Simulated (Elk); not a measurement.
**Optical spectrum of BeS, level by level**

Aim: to see which settings the spectrum of BeS depends on, and what each costs. The cell comes from an older database entry, whose edges can differ from later determinations, mostly by under a per cent.

Main program and level: Elk 11.2.3 (patched build); DFT, PBE, all-electron APW+lo, Dirac cores, scalar-relativistic bands, independent-particle optical response without local fields.

The database entry behind the starting cell differs from later determinations by our own check (0.1 to 0.3 % short, probably kX units), so it need not match the best structure at ambient conditions.

## (1) Set-up

The structure is cubic, space group F-43m (No. 216). The conventional cell has a = 4.850 Å, b = 4.850 Å, c = 4.850 Å, α = 90.00°, β = 90.00°, γ = 90.00°. Nearest to S lie 4 Be at 2.10 Å. Nearest to Be lie 4 S at 2.10 Å. Farther neighbours and most contacts between anions are not listed.

## (2) Ground state

First the ground state: is it a metal or has it a gap?

This step: DFT, PBE, all-electron APW+lo, Dirac cores, scalar-relativistic bands, ground state (Elk 11.2.3 (patched build)).

Contents of elk.in:

```
tasks
  0
  120

xctype
  20

nempty
  14

lorbcnd
  .true.

rgkmax
  7.0

swidth
  0.0018375

maxscl
  100

epsengy
  1e-05

sppath
  './'

avec
  0.000000000000 4.582585852217 4.582585852217
  4.582585852217 0.000000000000 4.582585852217
  4.582585852217 4.582585852217 0.000000000000

atoms
  2
  'S.in'
  1
  0.750000000000 0.750000000000 0.750000000000   0.000 0.000 0.000
  'Be.in'
  1
  0.000000000000 0.000000000000 0.000000000000   0.000 0.000 0.000

ngridk
  12 12 12
```

Started as:

```
$ OMP_NUM_THREADS=4 elk
```

Numbers of over 12 decimals in the logs are rounded to 6 here.

Log:

```text
┌─────────────────────────┐
│ Elk code version 11.2.3 │
└─────────────────────────┘

All units are atomic (Hartree, Bohr, etc.)

┌─────────────────────────────────────────────────┐
│ Ground-state run starting from atomic densities │
└─────────────────────────────────────────────────┘

Lattice vectors :
   0.000000000       4.582585852       4.582585852
   4.582585852       0.000000000       4.582585852
   4.582585852       4.582585852       0.000000000

Reciprocal lattice vectors :
 -0.6855502013      0.6855502013      0.6855502013
[...]
interstitial                :    2.654970981
 muffin-tins (core leakage)
  species : 1 (S)
   atom 1                    :    14.56465204     (  0.9646455532E-04)
  species : 2 (Be)
   atom 1                    :    2.780376982     (  0.1384968965E-02)
 total in muffin-tins        :    17.34502902
 total calculated charge     :    19.99848960
 total charge                :    20.00000000
 error                       :   0.1510399457E-02

┌──────────────────────────────┐
│ Self-consistent loop stopped │
└──────────────────────────────┘

Warning : core states of species 2 leak from the muffin-tin :   0.1384968965E-02

Wrote STATE.OUT
[key lines of the parts left out:]
total energy                :     -414.04527460862
```

The job ended after 14 s (4 threads of Arm Neoverse V2, shared host; peak memory 0.1 GiB).

Numbers from this step:

```
total energy           : -414.0 Ha
Fermi energy           : 5.131 eV
DOS at the Fermi level : 2.00e-9 states/eV/cell
gap on the k-mesh      : 3.121 eV
direct gap on the mesh : 5.695 eV
```

There is a gap, 3.12 eV on this mesh (points off the mesh can give less), so no carriers' term is needed.

## (3) Independent particles

The spectrum is a sum over vertical transitions between filled and empty bands at the fixed density, so many empty bands are needed.

This step: DFT, PBE, all-electron APW+lo, Dirac cores, scalar-relativistic bands, independent-particle optical response without local fields (Elk 11.2.3 (patched build)).

Changes to elk.in since step 2:

```diff
@@ -1,4 +1,6 @@
 tasks
-  0
-  120
+  121
+
+optcomp
+  1 1
 
@@ -17,9 +19,7 @@
 swidth
-  0.0018375
+  0.0055124
 
-maxscl
-  100
-
-epsengy
-  1e-05
+wplot
+  400 100 0
+  0.0 0.80849
```

Started as:

```
$ OMP_NUM_THREADS=4 elk
```

Log:

```text
┌─────────────────────────────────┐
│ Elk code version 11.2.3 started │
└─────────────────────────────────┘

Info(readinput): the functional depends on the density's gradient
 muffin-tin radial points multiplied by    2.00000
 (not where nrmtscf is given)

┌────────────────────┐
│ Current task : 121 │
└────────────────────┘
Info(checkmt): changed muffin-tin radius of species 1 (S) from   2.2000 to   2.1552
Info(checkmt): changed muffin-tin radius of species 2 (Be) from   1.8000 to   1.7634

Info(findsymcrys): atomic basis shift (lattice) :
  0.2500000000      0.2500000000      0.2500000000
See GEOMETRY.OUT for new atomic positions

Info(dielectric):
 dielectric tensor written to EPSILON_ij.OUT
 optical conductivity written to SIGMA_ij.OUT
 for components
  i = 1, j = 1

┌──────────────────┐
│ Elk code stopped │
└──────────────────┘
```

The job ended after 1.4 s (4 threads; peak memory 0.04 GiB).

This step gave:

- electronic dielectric constant ε∞, mean over x, y and z (by symmetry where fewer were run): 5.540
- main peak of Im epsilon, first axis: 6.939 eV

Values under the direct gap are tails of Lorentzian lines. The Im ε, E ∥ x by photon energy; read off at these points:

```tsv
photon energy (eV)	Im ε, E ∥ x
0	0
1	0.0254
2	0.0578
3	0.110
4	0.222
5	0.620
6	8.34
7	18.5
8	9.81
9	5.78
10	3.95
11	1.81
12	2.35
13	1.22
14	0.878
15	0.821
16	0.498
17	0.588
18	0.312
19	0.348
20	0.388
21	0.167
```

The Im ε, E ∥ x has its highest peak at 6.93 eV. 

## (4) RPA with local fields

The induced potential is part of this response.

This step: DFT, PBE, all-electron APW+lo, Dirac cores, scalar-relativistic bands, RPA, optical limit (Elk 11.2.3 (patched build)).

Changes to elk.in since step 3:

```diff
@@ -1,3 +1,9 @@
 tasks
-  121
+  320
+
+fxctype
+  1
+
+gmaxrf
+  2.2
```

Started as:

```
$ OMP_NUM_THREADS=4 elk
```

Log:

```text
┌─────────────────────────────────┐
│ Elk code version 11.2.3 started │
└─────────────────────────────────┘

Info(readinput): the functional depends on the density's gradient
 muffin-tin radial points multiplied by    2.00000
 (not where nrmtscf is given)

┌────────────────────┐
│ Current task : 320 │
└────────────────────┘
Info(checkmt): changed muffin-tin radius of species 1 (S) from   2.2000 to   2.1552
Info(checkmt): changed muffin-tin radius of species 2 (Be) from   1.8000 to   1.7634

Info(findsymcrys): atomic basis shift (lattice) :
  0.2500000000      0.2500000000      0.2500000000
See GEOMETRY.OUT for new atomic positions

Info(tddftlr):
 Dielectric tensor written to EPSILON_TDDFT_ij.OUT
 Inverse written to EPSINV_TDDFT_ij.OUT
 Macroscopic part written to EPSM_TDDFT_ij.OUT
 for components
  i = 1, j = 1

 Faraday angle parameters Δδ and Δβ written to FARADAY.OUT
 MOKE Kerr angle written to KERR_TDDFT.OUT
 Magnetic linear dichroism (MLD) spectrum written to MLD.OUT

 Note that the q-vector is zero and therefore the head of the
 tensor is a 3 × 3 matrix and the wings are 3 × ngrf matrices

┌──────────────────┐
│ Elk code stopped │
└──────────────────┘
```

The job ended after 58 s (4 threads; peak memory 0.05 GiB).

This step gave:

```
electronic dielectric constant ε∞, mean over x, y and z (by symmetry where fewer were run) : 4.871
main peak of Im epsilon, first axis                                                        : 6.971 eV
```

The runs together. The Im ε by photon energy; read off at these points:

```tsv
photon energy (eV)	base run	RPA with local fields
0	0	-
1	0.0254	0.0202
2	0.0578	0.0458
3	0.110	0.0865
4	0.222	0.172
5	0.620	0.467
6	8.34	5.95
7	18.5	14.6
8	9.81	8.70
9	5.78	5.05
10	3.95	4.73
11	1.81	1.84
12	2.35	2.49
13	1.22	1.31
14	0.878	1.20
15	0.821	0.975
16	0.498	0.685
17	0.588	0.713
18	0.312	0.425
19	0.348	0.456
20	0.388	0.506
21	0.167	0.350
```

ε∞ goes from 5.54 to 4.87 and the main peak goes from 6.94 to 6.97 eV, at 4.5 times the base run's time with the bands' step included (this step alone took 58 s, against 1.4 s).

## (5) ALDA kernel

The adiabatic LDA kernel adds short-range exchange and correlation to the response; in crystals it binds no excitons.

This step: DFT, PBE, all-electron APW+lo, Dirac cores, scalar-relativistic bands, linear-response TDDFT with the ALDA kernel, optical limit (Elk 11.2.3 (patched build)).

Changes to elk.in since step 4:

```diff
@@ -4,3 +4,3 @@
 fxctype
-  1
+  3
```

Started as:

```
$ OMP_NUM_THREADS=4 elk
```

Log:

```text
┌─────────────────────────────────┐
│ Elk code version 11.2.3 started │
└─────────────────────────────────┘

Info(readinput): the functional depends on the density's gradient
 muffin-tin radial points multiplied by    2.00000
 (not where nrmtscf is given)

┌────────────────────┐
│ Current task : 320 │
└────────────────────┘
Info(checkmt): changed muffin-tin radius of species 1 (S) from   2.2000 to   2.1552
Info(checkmt): changed muffin-tin radius of species 2 (Be) from   1.8000 to   1.7634

Info(findsymcrys): atomic basis shift (lattice) :
  0.2500000000      0.2500000000      0.2500000000
See GEOMETRY.OUT for new atomic positions

Info(tddftlr):
 Dielectric tensor written to EPSILON_TDDFT_ij.OUT
 Inverse written to EPSINV_TDDFT_ij.OUT
 Macroscopic part written to EPSM_TDDFT_ij.OUT
 for components
  i = 1, j = 1

 Faraday angle parameters Δδ and Δβ written to FARADAY.OUT
 MOKE Kerr angle written to KERR_TDDFT.OUT
 Magnetic linear dichroism (MLD) spectrum written to MLD.OUT

 Note that the q-vector is zero and therefore the head of the
 tensor is a 3 × 3 matrix and the wings are 3 × ngrf matrices

┌──────────────────┐
│ Elk code stopped │
└──────────────────┘
```

The job ended after 56 s (4 threads; peak memory 0.05 GiB).

Numbers from this step:

* electronic dielectric constant ε∞, mean over x, y and z (by symmetry where fewer were run): 5.140
* main peak of Im epsilon, first axis: 6.928 eV

The runs together. The Im ε by photon energy; read off at these points:

```tsv
photon energy (eV)	RPA with local fields	ALDA kernel
1	0.0202	0.0225
2	0.0458	0.0511
3	0.0865	0.0972
4	0.172	0.196
5	0.467	0.546
6	5.95	7.31
7	14.6	15.9
8	8.70	8.69
9	5.05	5.17
10	4.73	4.39
11	1.84	1.81
12	2.49	2.44
13	1.31	1.28
14	1.20	1.12
15	0.975	0.938
16	0.685	0.630
17	0.713	0.686
18	0.425	0.399
19	0.456	0.435
20	0.506	0.496
21	0.350	0.311
```

Against “RPA with local fields”: ε∞ goes from 4.87 to 5.14 and the main peak goes from 6.97 to 6.93 eV, at about the same cost with the bands' step included (this step alone took 56 s, against 58 s).

The Im ε (RPA with local fields) has its highest peak at 6.99 eV. 

## (6) Runs side by side

Times include the step that made the bands; memory is that of the last step alone.

Times are for 4 threads of Arm Neoverse V2, shared host. The series side by side:

```tsv
no.	run	electronic dielectric constant ε∞, mean over x, y and z (by symmetry where fewer were run)	main peak of Im epsilon, first axis (eV)	time	memory (GiB)
1	independent particles	5.540	6.939	16 s	0.04
2	RPA with local fields	4.871	6.971	72 s	0.05
3	ALDA kernel	5.140	6.928	70 s	0.05
```

## (7) Outcome

```
electronic dielectric constant ε∞, mean over x, y and z (by symmetry where fewer were run) (independent particles) : 5.54
main peak of Im epsilon, first axis                                                                                : 6.94 eV
```

What this shows: ε∞ moves most in “RPA with local fields” (-12 %) and “ALDA kernel, local fields included” (-7 %). On the mesh the gap is 3.12 eV and the least direct gap 5.69 eV, so on this mesh the band edges lie at different points. Across the runs of step 6 the electronic dielectric constant ε∞, mean over x, y and z (by symmetry where fewer were run) runs from 4.87 (RPA with local fields) to 5.54 (independent particles), while the wall time spans a factor of 4.5. In the base spectrum excitons and phonon-assisted transitions are missing, and so are local fields; PBE gaps are as a rule too small, which pulls the onset down and ε∞ up. The sum runs over mesh points, so small or evenly spaced maxima can still be ripples of the mesh.

[Machine, clock and banner lines and Python warnings are left out of the logs.]

[Logs are printed without paths, hosts, clocks, repeated set-up lines and the standing remarks that a program may print on its own settings, such as how far it seeks lower states.]

[Hosts, paths, dates, database ids (printed as entryN), source tags and the programs' standing remarks are cut or masked in the printed files.]
